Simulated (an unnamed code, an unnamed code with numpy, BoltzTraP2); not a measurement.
## BP: electron mobility, acoustic against temperature, fitted and tested on a withheld row

System: BP, 1 B and 1 P in the cell, space group F-43m. Cell as run: a = 3.209, b = 3.209, c = 3.209 Å, angles 60.0, 60.0, 60.0°, 2 atoms. From the study “What limits the mobility in BP”.

Method: DFT LDA, scalar-relativistic, plane waves, PAW (unnamed code). Settings shared by all rows: cutoff 420 eV. The relaxation-time mobilities include in-scattering, computed again from the inputs after a first pass without it. Two models stand side by side: the polaron model dresses the carrier and counts polar modes alone, while the relaxation-time model keeps the bare mass and adds acoustic and impurity scattering, so their mobilities need not agree. Hellwarth's formula also reads low where kT is well under the phonon energy, by about 3kT/2ħω. These are closed-form models on parabolic, isotropic bands, good for trends.

Models at n = N_ionised = 1e16 cm^-3; no intervalley or optical deformation scattering.

The table, with one value held back:

```
temperature (K)  electron mobility, acoustic (cm²/Vs)
            100                                 21000
            150                                 11400
            200                                  7410
            300                                  4030
            400                                     ?
            500                                  1880
            700                                  1130
```

Q: What electron mobility, acoustic should the row at temperature = 400 K hold? Fit a suitable law to the other rows.

**Law.** Phonon-limited mobilities often follow a power of the temperature over a limited range, a straight line of ln μ against ln T. Only rows from 200 K up are used. In symbols, ln μ = c0 + c1 ln T, with electron mobility, acoustic in cm²/Vs.

**Fit.** Least squares on 4 rows: the means are 5.94195 for ln T and 7.94528 for ln μ; the sums about the means are Sxx = 0.916402 and Sxy = -1.37448. So c1 = Sxy/Sxx = -1.4999 and c0 = 7.94528 − c1 × 5.94195 = 16.857.

```
temperature (K)    ln T    ln μ  computed     fit  computed − fit
            200  5.2983  8.9106      7410  7406.3             3.7
            300  5.7038  8.3015      4030  4031.4            -1.4
            500  6.2146  7.5390      1880  1873.8             6.2
            700  6.5511  7.0300      1130  1131.2            -1.2
```

The exponent is c1 = -1.5, so μ goes as T^-1.5 over this range. This recovers the T^(−3/2) law that the deformation-potential formula has built in.

**Prediction.** At temperature = 400 K, ln T = 5.9915, the fit gives ln μ = 7.8703, so the law predicts 2618.5 cm²/Vs. The computed value is 2620 cm²/Vs, 1.5 above the prediction (0.1 % of it). The row lies between fitted rows, so this is an interpolation.

Measured cost of this study's runs, whether or not they are used above (LDA, BP, 2 atoms), all on 4 threads of Arm Neoverse V2, shared host:

| program | run | k-mesh | cutoff | dense mesh | runs | wall time |
| --- | --- | --- | --- | --- | --- | --- |
| unnamed code | SCF | 6×6×6 | 420 eV | – | 1 | 0.73 s |
| unnamed code | SCF | 10×10×10 | 420 eV | – | 1 | 0.95 s |
| unnamed code | SCF, dense-mesh levels and bands, from a saved state | 10×10×10 | 420 eV | 24×24×24 | 1 | 2.2 s |
| unnamed code | SCF and states at listed k-points, from a saved state | 10×10×10 | 420 eV | – | 3 | 0.58 to 0.91 s each |
| BoltzTraP2 | BoltzTraP2 interpolation and integration | – | – | 24×24×24 | 1 | 12 s |
| unnamed code | SCF and states at listed k-points | 8×8×8 | 420 eV | – | 4 | 0.46 to 0.65 s each |
| unnamed code | relaxation of atoms and states at listed k-points | 8×8×8 | 420 eV | – | 2 | 1.9 to 2 s each |
| unnamed code | DFPT phonons | 10×10×10 | 420 eV | – | 1 | 6.4 s |

[Launcher and loader lines and one remark on files are left out of these logs.]

[Logs are printed without paths, hosts, clocks, repeated set-up lines and the standing remarks that a program may print on its own settings, such as how far it seeks lower states.]

[Hosts, paths, dates, database ids (printed as entryN), source tags and the programs' standing remarks are cut or masked in the printed files.]
